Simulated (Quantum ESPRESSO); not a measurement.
# BeSe: optical spectrum from first principles, part 3 of 3

Aim: the dielectric function of BeSe, and the optical constants that follow from it. The cell comes from an older database entry, whose edges can differ from later determinations, mostly by under a per cent.

Quantum ESPRESSO 7.5; DFT, PBE, plane waves with norm-conserving potentials (PseudoDojo), scalar-relativistic, independent-particle optical response without local fields and without the non-local commutator.

So far. Step 2 (Ground state): There is a gap, 2.54 eV on this mesh (points off the mesh can give less), so no carriers' term is needed.

The database entry behind the starting cell differs from later determinations by our own check (about 1.3 % short), so it need not match the best structure at ambient conditions.

### Step 5. Dielectric function

With the density converged, the vertical transitions are summed over the zone.

This step: DFT, PBE, plane waves with norm-conserving potentials (PseudoDojo), scalar-relativistic, independent-particle optical response without local fields and without the non-local commutator (Quantum ESPRESSO 7.5).

Input file epsilon.in:

```
&inputpp
  prefix = 'x'
  outdir = './tmp'
  calculation = 'eps'
/
&energy_grid
  smeartype = 'gauss'
  intersmear = 0.3
  wmin = 0.0
  wmax = 22
  nw = 500
/
```

Run with:

```
$ mpirun -n 4 epsilon.x -nk 4 -in epsilon.in
```

The log of the run:

```text
[banner, memory and clock lines left out]

     Broadcasting variables...

     IMPORTANT: XC functional enforced from input :
     Exchange-correlation= PBE
                           (   1   4   3   4   0   0   0)
     Any further DFT definition will be discarded

     G-vector sticks info

     Fermi energy [eV] is:  8.13306
     The system is a dielectric...
     metallic system: redefining wmin =     0.000000

     Performing eps calculation...

     xx,yy,zz plasmon frequences [eV] are:    16.970867341   16.970867245   16.970867240
```

Run time: 2.5 s. Hardware: 4 MPI ranks of Arm Neoverse V1, shared host; peak memory 0.05 GiB.

Read-outs, printed or worked out from the files:

| Property | Result |
| --- | --- |
| electronic dielectric constant ε∞, mean over x, y and z (by symmetry where fewer were run) | 6.081 |
| main peak of Im epsilon, first axis | 6.258 eV |

Some rows of epsi_x.dat:

```text
# energy grid [eV]     epsi_x  epsi_y  epsi_z
#
    0.176352705    0.005996004    0.005996004    0.005996004
    1.234468938    0.045375387    0.045375386    0.045375386
    2.292585170    0.104363781    0.104363780    0.104363780
    3.350701403    0.232646984    0.232646982    0.232646982
    4.408817635    0.814796891    0.814796888    0.814796888
    5.466933868    9.418333654    9.418333650    9.418333650
    6.525050100   14.483895035   14.483895030   14.483895031
    7.583166333    8.805105108    8.805105102    8.805105102
    8.641282565    5.350455120    5.350455113    5.350455113
    9.699398798    2.760949943    2.760949935    2.760949935
   10.757515030    2.144796526    2.144796517    2.144796517
   11.815631263    1.667251520    1.667251510    1.667251510
   12.873747495    1.274218095    1.274218082    1.274218082
   13.931863727    0.770444916    0.770444902    0.770444902
   14.989979960    0.717253200    0.717253183    0.717253183
   16.048096192    0.520393138    0.520393119    0.520393118
   17.106212425    0.399078324    0.399078302    0.399078301
   18.164328657    0.352511107    0.352511080    0.352511079
   19.222444890    0.391099064    0.391099032    0.391099030
   20.280561122    0.213204075    0.213204036    0.213204034
   21.338677355    0.172061901    0.172061855    0.172061851
```

Values under the direct gap are tails of Lorentzian lines. Table of Im ε, any direction by photon energy; read off at these points:

```
photon energy (eV)  Im ε, any direction
               0.0                    0
               1.0               0.0358
               2.0               0.0844
               3.0                0.175
               4.0                0.443
               5.0                 4.21
               6.0                 17.5
               6.3                 19.3
               7.0                 14.9
               8.0                 6.33
               9.0                 5.09
              10.0                 1.90
              11.0                 2.45
              12.0                 1.29
              13.0                 1.27
              14.0                0.758
              15.0                0.705
              16.0                0.532
              17.0                0.413
              18.0                0.383
              19.0                0.409
              20.0                0.259
              21.0                0.181
              22.0                0.122
```

Re ε, any direction against photon energy:

| photon energy (eV) | Re ε, any direction |
| --- | --- |
| 0.0 | 6.08 |
| 0.5 | 6.11 |
| 1.0 | 6.20 |
| 1.5 | 6.35 |
| 2.0 | 6.58 |
| 2.5 | 6.92 |
| 3.0 | 7.41 |
| 3.5 | 8.12 |
| 4.0 | 9.25 |
| 4.5 | 11.3 |
| 5.0 | 14.2 |
| 5.5 | 14.4 |
| 6.0 | 11.1 |
| 6.5 | 0.243 |
| 7.0 | -1.46 |
| 7.5 | -3.89 |
| 8.0 | -4.69 |
| 8.5 | -2.91 |
| 9.0 | -3.21 |
| 9.5 | -4.03 |
| 10.0 | -2.89 |
| 10.5 | -1.64 |
| 11.0 | -1.75 |
| 11.5 | -1.55 |
| 12.0 | -1.71 |
| 12.5 | -1.06 |
| 13.0 | -1.17 |
| 13.5 | -1.06 |
| 14.0 | -0.784 |
| 14.5 | -0.654 |
| 15.0 | -0.790 |
| 15.5 | -0.450 |
| 16.0 | -0.358 |
| 16.5 | -0.312 |
| 17.0 | -0.273 |
| 17.5 | -0.177 |
| 18.0 | -0.119 |
| 18.5 | -0.0227 |
| 19.0 | -1.4e-4 |
| 19.5 | -0.0431 |
| 20.0 | 0.0335 |
| 20.5 | 0.109 |
| 21.0 | 0.112 |
| 21.5 | 0.166 |
| 22.0 | 0.243 |

The loss function −Im 1/ε at q → 0, any direction has structure finer than the step of the table below, so its rows give means over 0.5 eV, whole bins alone (the curve runs from 0 to 22 eV). Peaks (eV: height): 20.19: 4.27, 20.94: 4.08.

Values under the direct gap are tails of Lorentzian lines. The loss function −Im 1/ε at q → 0, any direction by energy loss; means over each step:

energy loss (eV), loss function −Im 1/ε at q → 0, any direction and a bar:
```
      0.5       0.00 
      1.0       0.00 
      1.5       0.00 
      2.0       0.00 
      2.5       0.00 
      3.0       0.00 
      3.5       0.00 
      4.0       0.01 
      4.5       0.01 
      5.0       0.02 
      5.5       0.03 
      6.0       0.04 
      6.5       0.06 
      7.0       0.07 #
      7.5       0.09 #
      8.0       0.11 #
      8.5       0.14 #
      9.0       0.14 #
      9.5       0.12 #
     10.0       0.16 #
     10.5       0.29 ##
     11.0       0.29 ##
     11.5       0.29 ##
     12.0       0.29 ##
     12.5       0.43 ###
     13.0       0.43 ###
     13.5       0.47 ####
     14.0       0.64 #####
     14.5       0.73 ######
     15.0       0.67 #####
     15.5       1.09 ########
     16.0       1.34 ##########
     16.5       1.38 ###########
     17.0       1.71 #############
     17.5       1.96 ###############
     18.0       2.44 ###################
     18.5       2.78 #####################
     19.0       2.48 ###################
     19.5       3.29 #########################
     20.0       3.89 ##############################
     20.5       3.57 ############################
     21.0       3.80 #############################
     21.5       2.93 #######################
```

The refractive index n and extinction k by photon energy:

```
photon energy (eV)      n        k
                 0   2.47        0
                 1   2.49  0.00718
                 2   2.57   0.0165
                 3   2.72   0.0322
                 4   3.04   0.0728
                 5   3.81    0.552
                 6   3.99     2.20
                 7   2.60     2.87
                 8   1.26     2.51
                 9   1.19     2.15
                10  0.533     1.78
                11  0.795     1.54
                12  0.466     1.39
                13  0.529     1.20
                14  0.392    0.968
                15  0.367    0.962
                16  0.376    0.707
                17  0.333    0.619
                18  0.375    0.510
                19  0.452    0.452
                20  0.384    0.337
                21  0.403    0.225
                22  0.507    0.120
```

The reflectivity at normal incidence, any direction has structure finer than the step of the table below, so its rows give means over 1 eV, whole bins alone (the curve runs from 0 to 22 eV). Peaks (eV: height): 7.3: 56.7, 9.8: 64.3, 11.9: 54.9, 13.5: 48.9, 15.2: 52.7, 17.0: 38.6, 19.6: 29.1.

Table of reflectivity at normal incidence, any direction by photon energy; means over each step:

photon energy (eV), reflectivity at normal incidence, any direction (%) and a bar from the least value:
```
        1       18.3 
        2       19.3 #
        3       21.5 ##
        4       25.8 #####
        5       34.9 ############
        6       45.8 ####################
        7       51.0 ########################
        8       51.7 ########################
        9       50.7 ########################
       10       59.4 ##############################
       11       43.1 ##################
       12       50.4 #######################
       13       45.2 ####################
       14       44.3 ###################
       15       45.0 ####################
       16       35.9 #############
       17       34.2 ############
       18       29.9 #########
       19       24.3 ####
       20       24.0 ####
       21       18.7
```

From ε follow the optical constants at some laser and lamp lines:

```csv
wavelength (nm),n,k,R (%),1/α
1550,2.48,0.006,18.1,22 µm
800,2.52,0.012,18.7,5.4 µm
633,2.56,0.016,19.2,3.1 µm
450,2.67,0.027,20.8,1.3 µm
405,2.74,0.034,21.6,958 nm
365,2.82,0.043,22.7,677 nm
193,2.89,2.849,50.3,5.4 nm
```

Below the direct gap, k and the depth come from the tails of the Lorentzian lines, not from transitions.

Rows near the edge hang on the gap, which this functional as a rule makes too small, and phonon-assisted absorption is left out.

### Step 6. Summary of results

- electronic dielectric constant ε∞, mean over x, y and z (by symmetry where fewer were run) (independent particles): 6.08
- main peak of Im epsilon, first axis: 6.26 eV

In words: At this level (PBE, independent particles) BeSe has ε∞ = 6.08 and n = 2.48 at 1550 nm, and Im ε peaks at 6.3 eV. Distinct maxima of Im ε, read by a parabola through the highest points, lie at 6.26 eV (20), 6.97 eV (15) and 10.93 eV (2.5). Excitons and phonon-assisted transitions are missing, and so are local fields; PBE gaps are as a rule too small, which pulls the onset down and ε∞ up. epsilon.x leaves out the commutator of the non-local potential, so its intensities are off, as a rule too high. The sum runs over mesh points, so small or evenly spaced maxima can still be ripples of the mesh.

[Machine, clock, banner and «Message from routine» lines are left out of the logs.]

[Logs are printed without paths, hosts, clocks, repeated set-up lines and the standing remarks that a program may print on its own settings, such as how far it seeks lower states.]

[Hosts, paths, dates, database ids (printed as entryN), source tags and the programs' standing remarks are cut or masked in the printed files.]
